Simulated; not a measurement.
# H_i (bond centre, by P) in GaP (F-43m), charge +1

Wanted: the geometry of H_i (bond centre, by P) at charge +1 in GaP (F-43m), and the states that it brings. We take a cell of 54 host atoms with 1 H put in.

Calculated with an electronic-structure code; plane-wave PAW DFT, r2SCAN and HSE06; relaxation and single points of a defect supercell at fixed charge in a uniform background.

## (1) The starting structure

The cell holds 55 atoms: 27 Ga, 27 P and 1 H. Its edges and angles: a = 11.565 Å, b = 11.565 Å, c = 11.565 Å, α = 60.0°, β = 60.0°, γ = 60.0°. It derives from GaP (space group F-43m). Nearest the centre at fractional (0.625, 0.625, 0.292): H55 at 0.00 Å, Ga51 at 1.18 Å, P26 at 1.18 Å, P28 at 2.97 Å, Ga49 at 2.97 Å, P44 at 2.97 Å, P32 at 2.97 Å, Ga45 at 2.97 Å. The cell carries charge +1.

As a file:

```xyz
55
Lattice="0.0000 8.1774 8.1774 8.1774 0.0000 8.1774 8.1774 8.1774 0.0000" Properties=species:S:1:pos:R:3 pbc="T T T"
Ga    0.0000    0.0000    0.0000
P     4.0887    4.0887    4.0887
Ga    2.7258    2.7258    0.0000
P     6.8145    6.8145    4.0887
Ga    5.4517    5.4517    0.0000
P     9.5404    9.5404    4.0887
Ga    2.7258    0.0000    2.7258
P     6.8145    4.0887    6.8145
Ga    5.4516    2.7258    2.7258
P     9.5403    6.8145    6.8145
Ga    8.1774    5.4517    2.7258
P    12.2662    9.5404    6.8145
Ga    5.4517    0.0000    5.4517
P     9.5404    4.0887    9.5404
Ga    8.1774    2.7258    5.4517
P    12.2662    6.8145    9.5404
Ga   10.9033    5.4517    5.4517
P    14.9920    9.5404    9.5404
Ga    0.0000    2.7258    2.7258
P     4.0887    6.8145    6.8145
Ga    2.7258    5.4516    2.7258
P     6.8145    9.5403    6.8145
Ga    5.4517    8.1774    2.7258
P     9.5404   12.2662    6.8145
Ga    2.7258    2.7258    5.4516
P     6.8145    6.8145    9.5403
Ga    5.4516    5.4516    5.4516
P     9.5403    9.5403    9.5403
Ga    8.1774    8.1774    5.4516
P    12.2662   12.2662    9.5403
Ga    5.4517    2.7258    8.1774
P     9.5404    6.8145   12.2662
Ga    8.1774    5.4516    8.1774
P    12.2662    9.5403   12.2662
Ga   10.9033    8.1774    8.1774
P    14.9920   12.2662   12.2662
Ga    0.0000    5.4517    5.4517
P     4.0887    9.5404    9.5404
Ga    2.7258    8.1774    5.4517
P     6.8145   12.2662    9.5404
Ga    5.4517   10.9033    5.4517
P     9.5404   14.9920    9.5404
Ga    2.7258    5.4517    8.1774
P     6.8145    9.5404   12.2662
Ga    5.4516    8.1774    8.1774
P     9.5403   12.2662   12.2662
Ga    8.1774   10.9033    8.1774
P    12.2662   14.9920   12.2662
Ga    5.4517    5.4517   10.9033
P     9.5404    9.5404   14.9920
Ga    8.1774    8.1774   10.9033
P    12.2662   12.2662   14.9920
Ga   10.9033   10.9033   10.9033
P    14.9920   14.9920   14.9920
H     7.4960    7.4960   10.2218
```

Screening for the image-charge correction: ε∞ = 10.68, ε0 = 12.72, computed on the host (DFPT, PBEsol).

The cell's shortest repeat is 11.6 Å.

## (2) Relaxation, r2SCAN

Random displacements of about 0.05 Å break the site symmetry at the start, so that the relaxation can reach a distorted minimum if there is one. Forces are taken on a 2×2×2 shifted mesh. The cell holds 1 electron fewer than the neutral one, with a uniform background that keeps it neutral on the whole.

File qp1.relax/input.yaml:

```yaml
crystal:
  lattice:
    - [0.0, 2.7258125, 2.7258125]
    - [2.7258125, 0.0, 2.7258125]
    - [2.7258125, 2.7258125, 0.0]
  atoms:
    - { symbol: Ga, position: [0.0, 0.0, 0.0] }
    - { symbol: P, position: [0.75, 0.75, 0.75] }
  supercell: [3, 3, 3]
  defects: [{ interstitial: { symbol: H, position: [0.625, 0.625, 0.291667] } }]
total_charge: 1
basis:
  ecutwfc: 500
  xc_grid: 2
hamiltonian:
  xc: r2scan
  pseudopotentials: { kind: paw, paw: { folder: soft_1 } }
kpoints:
  mp_grid: { grid: [2, 2, 2], shift: [0.5, 0.5, 0.5] }
scf:
  occupations: { method: fixed }
  max_iter: 60
output:
  forces: true
  charged_corrections:
    epsilon: 10.68
    static_epsilon: 12.72
    defect_position: [0.625, 0.625, 0.291667]
relax:
  f_tol: 0.02
  max_steps: 60
  random_displacement: { amplitude: 0.05, seed: 174 }
checkpoint:
  write: "../qp1.relax.run"
  compress: false
  write_wavefunctions: true
  write_every: 100000
```

Run with:

```console
$ dft run input.yaml --threads 32 --pin off --max-ram 84787MiB --backend cuda --events-out ev --progress --plain --runs-dir out --max-vram 78GiB
```

Numbers of over 12 decimals in the logs are rounded to 6 here.

The log of the run:

```text
[... repeated set-up lines and file paths are left out, and long positions are rounded to six places ...]
Engine: dft, aarch64-unknown-linux-gnu
Pseudopotentials: kind: paw
Pseudopotential: Ga, paw, valence charge 13, recommended cutoff 500 eV (meta_gga), soft_1/Ga.paw
Pseudopotential: P, paw, valence charge 5, recommended cutoff 500 eV (meta_gga), soft_1/P.paw
Pseudopotential: H, paw, valence charge 1, recommended cutoff 500 eV (meta_gga), soft_1/H.paw
Functional definition: r2SCAN
  parameter k0 = 0.174
  parameter k1 = 0.065
  parameter a1 = 4.9479
  exchange = r2scan_x(k0 = k0, k1 = k1, a1 = a1)
  correlation = r2scan_c
[...]
Crystal: 55 atoms, lattice volume = 1093.658 Å³
Basis set: ecut = 500 eV, 27725 PW (Γ), exchange–correlation on 180×180×180 points (8 copies of the dense FFT grid, shifted against one another)
Bands: 298, of which v1, the nominal top of the filled ones, is band 243 counted from 1 (242 counted from 0)
Symmetry: 1 space group operations
k-points: 4 of 8 (time reversal used)
Non-local potential: Ga, projectors of the file, l = 0: 2, l = 1: 2, l = 2: 3, l = 3: 1
Non-local potential: P, projectors of the file, l = 0: 2, l = 1: 2, l = 2: 1
Non-local potential: H, projectors of the file, l = 0: 2, l = 1: 1
PAW form: soft (Blöchl's): semilocal exchange-correlation on the pseudo side does not see the compensation charge
PAW frozen core: Ga, regenerated for the run's functional (the file was generated under x = pbe(κ = 0.804, μ = 0.219515), c = pbe(β = 0.066725))
PAW frozen core: P, regenerated for the run's functional (the file was generated under x = pbe(κ = 0.804, μ = 0.219515), c = pbe(β = 0.066725))
PAW one-centre angular grid: Ga, 590 points (default); XC on 160 Gauss nodes
PAW one-centre angular grid: P, 302 points (default); XC on 160 Gauss nodes
PAW one-centre angular grid: H, 302 points (default); XC on 160 Gauss nodes
Initial density: superposition of atomic densities (chi_scale 0.1, normalization cell, long waves kept (reshape's long-wave potential 0.02 eV rms))
Initial wavefunctions: pseudopotential atomic-orbital guess
[...]
Functional: x = r2scan, c = r2scan; τ floored in thin density (d = 2e-4 eV/Å³)
SCF iter   1: F=—  HF=-122880.844128 eV  |Δ(HF+E_count)|=         —  Δρ=5.55e-2  dr2=2.13e1  dr2_τ=5.70e-1  Hψ=4140
preconditioner: auto → Resta (q_TF=auto, 2.383 Å⁻¹)  ε∞=3.8  [insulator: Δε(μ)=2.242 eV  Ē_g=14.847 eV  n_scr=258 (ndim 8)  ℏωp=24.8 eV  f_vac=0.000  ε∞_Penn≈3.8]
SCF iter   2: F=—  HF=-122879.316773 eV  |Δ(HF+E_count)|=    1.53e0  Δρ=3.06e-2  dr2=6.77e0  dr2_τ=4.66e-2  Hψ=2091
[...]
SCF iter   8: F=-122879.328456 eV  HF=-122879.328464 eV  |Δ(HF+E_count)|=   1.32e-5  Δρ=2.17e-5  dr2=4.58e-6  dr2_τ=6.97e-8  Hψ=5096
SCF 1 converged in 8 iterations: F = -122879.328456 eV  dr2 = 4.58e-6
  greatest PAW one-centre occupation: 0.994 electrons in one spin orbital (limit 2), on the Ga atom at site 50 (counted from 0), in its partial waves of l = 2
relax step   1: F+E_penalty+E_count = -122879.32845600 eV  Δ(F+E_penalty+E_count) = +0.000e0 eV  max|allowed force component| = 1.066e1 eV/Å  Δτ_max = 0.0000 Å  (8 SCF iters, dr2 threshold 1.00e-5 eV, accepted)
[... the SCF cycles and remarks between the steps are left out from here to the last step ...]
relax step   2: F+E_penalty+E_count = -122883.34312931 eV  Δ(F+E_penalty+E_count) = -4.015e0 eV  max|allowed force component| = 5.126e0 eV/Å  Δτ_max = 0.1665 Å  (6 SCF iters, dr2 threshold 1.00e-4 eV, accepted)
relax step   3: F+E_penalty+E_count = -122884.78167116 eV  Δ(F+E_penalty+E_count) = -1.439e0 eV  max|allowed force component| = 2.631e0 eV/Å  Δτ_max = 0.2000 Å  (6 SCF iters, dr2 threshold 1.00e-4 eV, accepted)
relax step   4: F+E_penalty+E_count = -122885.38278328 eV  Δ(F+E_penalty+E_count) = -6.011e-1 eV  max|allowed force component| = 8.036e-1 eV/Å  Δτ_max = 0.1536 Å  (6 SCF iters, dr2 threshold 1.00e-4 eV, accepted)
relax step   5: F+E_penalty+E_count = -122885.49256971 eV  Δ(F+E_penalty+E_count) = -1.098e-1 eV  max|allowed force component| = 2.182e-1 eV/Å  Δτ_max = 0.1789 Å  (6 SCF iters, dr2 threshold 6.02e-5 eV, accepted)
relax step   6: F+E_penalty+E_count = -122885.50623500 eV  Δ(F+E_penalty+E_count) = -1.367e-2 eV  max|allowed force component| = 1.001e-1 eV/Å  Δτ_max = 0.0440 Å  (6 SCF iters, dr2 threshold 3.51e-6 eV, accepted)
relax step   7: F+E_penalty+E_count = -122885.50744320 eV  Δ(F+E_penalty+E_count) = -1.208e-3 eV  max|allowed force component| = 6.862e-3 eV/Å  Δτ_max = 0.0190 Å  (5 SCF iters, dr2 threshold 7.39e-7 eV, accepted)
[...]
SCF iter   3: F=-122885.507444 eV  HF=-122885.507444 eV  |Δ(HF+E_count)|=   2.44e-8  Δρ=1.99e-6  dr2=5.12e-8  dr2_τ=5.77e-10  Hψ=3476
SCF 8 converged in 3 iterations: F = -122885.507444 eV  dr2 = 5.12e-8
relax step   8: F+E_penalty+E_count = -122885.50744352 eV  Δ(F+E_penalty+E_count) = -3.195e-7 eV  max|allowed force component| = 6.894e-3 eV/Å  Δτ_max = 0.0000 Å  (3 SCF iters, accepted)
[...]
NSCF: frozen V_eff on 4 k-points
the band table was solved once a step of the walk had ended and its energy, with any forces and stress, was formed, with the checks that follow a solve (5735 applications of the Hamiltonian). They found nothing against the state; [...]
[...]
iter 1 solved again at ethr=1.06e-11 eV; its pass at ethr=3.10e-3 eV (dr2=5.15e-8 eV) is discarded
SCF iter   1: F=—  HF=-122885.507444 eV  |Δ(HF+E_count)|=         —  Δρ=1.99e-6  dr2=5.12e-8  dr2_τ=5.78e-10  Hψ=4441
[...]
SCF iter   2: F=-122885.507444 eV  HF=-122885.507444 eV  |Δ(HF+E_count)|=   1.53e-8  Δρ=1.29e-6  dr2=2.33e-8  dr2_τ=2.35e-10  Hψ=3152
SCF 9 converged in 2 iterations: F = -122885.507444 eV  dr2 = 2.33e-8
[...]
NSCF: frozen V_eff on 4 k-points
the band table was solved once a step of the walk had ended and its energy, with any forces and stress, was formed, with the checks that follow a solve (4282 applications of the Hamiltonian). They found nothing against the state; [...]
SCF converged after 2 iterations
Free energy (F): -122885.507444 eV
Harris-Foulkes:  -122885.507444 eV  (|F-HF|=1.00e-8)
Internal energy: -122885.507444 eV  (E = F + TS)
E sigma→0 (E₀):  -122885.507444 eV
Fermi energy:    6.752990 eV
--- Per-component energies (eV) ---
  E_band       = -1835.247138
  E_kinetic    = 4869.407758
  E_local      = -45415.261876  (includes V_loc(G=0)·N_el)
  E_nonlocal   = -1594.890712
  E_hartree    = 27548.973222
  E_xc         = -3396.635205
  E_vxc        = -3327.258705  (∫ρ·V_xc dr)
  E_paw        = -69472.204444  (= ΣΔE_a)
  E_vpaw       = -11624.521312  (= ΣTr[D̂ρ^β])
  E_aug_tail   = 0.000752  (compensation charges beyond the density's cutoff)
  E_vtau       = 159.329864  (kinetic-family band-sum trace: ∫τ·v_τ [+ j·A + Jᵃ·Aᵃ] dr)
  E_ewald      = -35404.811434
  E_core_change = -20.085504  (= ΣΔE_core)
  E_smearing   = -0.000000  (= −TS)
  E_closure    = 0.000000  (closes the sum)
  E_deformation_potential = 13.489210  (in the stress; not in F)
  Σ components = -122885.507444   (vs F -122885.507444, Δ=0.00e0)
--- Forces (eV/Å), atoms counted from 1 ---
  atom   1  Ga    -0.00005497    -0.00080724    -0.00152675
  atom   2  P      0.00036265    -0.00013315     0.00039209
  [... 4 atoms left out ...]
  [... 49 more lines of this table ...]
  max |Σ_I F_I| component: 3.26e-4 eV/Å
--- Charged-cell corrections in eV (Makov–Payne, q = +1.000 e, ε = 12.720) ---
  F (periodic)     = -122885.507444  (uncorrected; the corrections below are reported, never added to it)
  E_corr1          = +0.158677  (monopole, q²α_M/2εL)
  F Makov-Payne    = -122885.348767  (F + E_corr1; no measured alignment; for a localised charge, not one spread in a band: unchecked)
  no potential alignment in this run, which stands beside a crystal: run the host's input off dft write-host-input, and read the two finished runs by dft place-levels (neither reads a slab, a wire or a sheet, whose cell leaves a vacuum)
--- Band table (eV) ---
  k-point 0: bands = ["-8.7966", "-8.6531", "-8.6524", "-8.5879", "-8.5873", "-8.2428", "-8.2002", "-8.1998", "-8.1913", "-8.1892", [... rest cut ...]
  k-point 1: bands = ["-8.7965", "-8.6531", "-8.6524", "-8.5879", "-8.5873", "-8.2432", "-8.2039", "-8.2002", "-8.1913", "-8.1899", [... rest cut ...]
--- Relaxed structure (8 steps of the walk, 8 accepted, 0 SCFs on fresh bases) ---
  F+E_penalty+E_count = -122885.50744352 eV   max|allowed force component| = 6.894e-3 eV/Å
  atoms:
    - { symbol: Ga, position: [0.000241, 0.000642, 0.000214] }
    - { symbol: P, position: [0.249445, 0.249604, 0.249611] }
    [... 4 atoms left out ...]
  [... 49 more lines of this table ...]
```

Run time: 12 s. Hardware: 1 × NVIDIA GB200 with 32 threads of Arm Neoverse V2, shared host; peak memory 3.1 GiB.

Relaxation path:

| step | energy less that of the first step (eV) | largest force component (eV/Å) |
| --- | --- | --- |
| 1 | 0.0000 | 10.6581 |
| 2 | -4.0147 | 5.1257 |
| 3 | -5.4532 | 2.6312 |
| 4 | -6.0543 | 0.8036 |
| 5 | -6.1641 | 0.2182 |
| 6 | -6.1778 | 0.1001 |
| 7 | -6.1790 | 0.0069 |
| 8 | -6.1790 | 0.0069 |

The atoms that moved most (Å, from the sites as typed, ahead of the random displacement, the mean shift of all atoms taken out):

| atom | dx | dy | dz | length |
| --- | --- | --- | --- | --- |
| Ga51 | 0.320 | 0.322 | 0.320 | 0.555 |
| P26 | -0.201 | -0.203 | -0.202 | 0.350 |
| H55 | -0.052 | -0.081 | -0.060 | 0.114 |
| Ga33 | 0.035 | -0.069 | -0.069 | 0.104 |
| Ga49 | -0.068 | -0.068 | 0.036 | 0.102 |
| Ga45 | -0.065 | 0.039 | -0.065 | 0.099 |
| P44 | -0.028 | 0.041 | 0.040 | 0.064 |
| P28 | 0.040 | 0.042 | -0.027 | 0.064 |

The largest force component ends at 0.0069 eV/Å, within the tolerance of 0.02 eV/Å. The energy fell by 6.18 eV, counted from the randomly displaced start.

Neighbours of H55 at the end:

| atom | distance (Å) |
| --- | --- |
| P26 | 1.419 |
| Ga51 | 1.847 |
| Ga33 | 2.989 |
| Ga49 | 2.996 |
| Ga45 | 3.012 |
| P32 | 3.093 |
| P28 | 3.111 |
| P44 | 3.119 |

(Part 1 of 2 ends here.)

[Logs are printed without paths, hosts, clocks, repeated set-up lines and the standing remarks that a program may print on its own settings, such as how far it seeks lower states.]

[Hosts, paths, dates, database ids (printed as entryN), source tags and the programs' standing remarks are cut or masked in the printed files.]

[A defect's name tells the site on which it was built; relaxed atoms can leave that site.]

[For some hosts the program warned that the k-mesh of the response run may be too coarse for force constants and the static dielectric constant; such warnings are not shown here.]
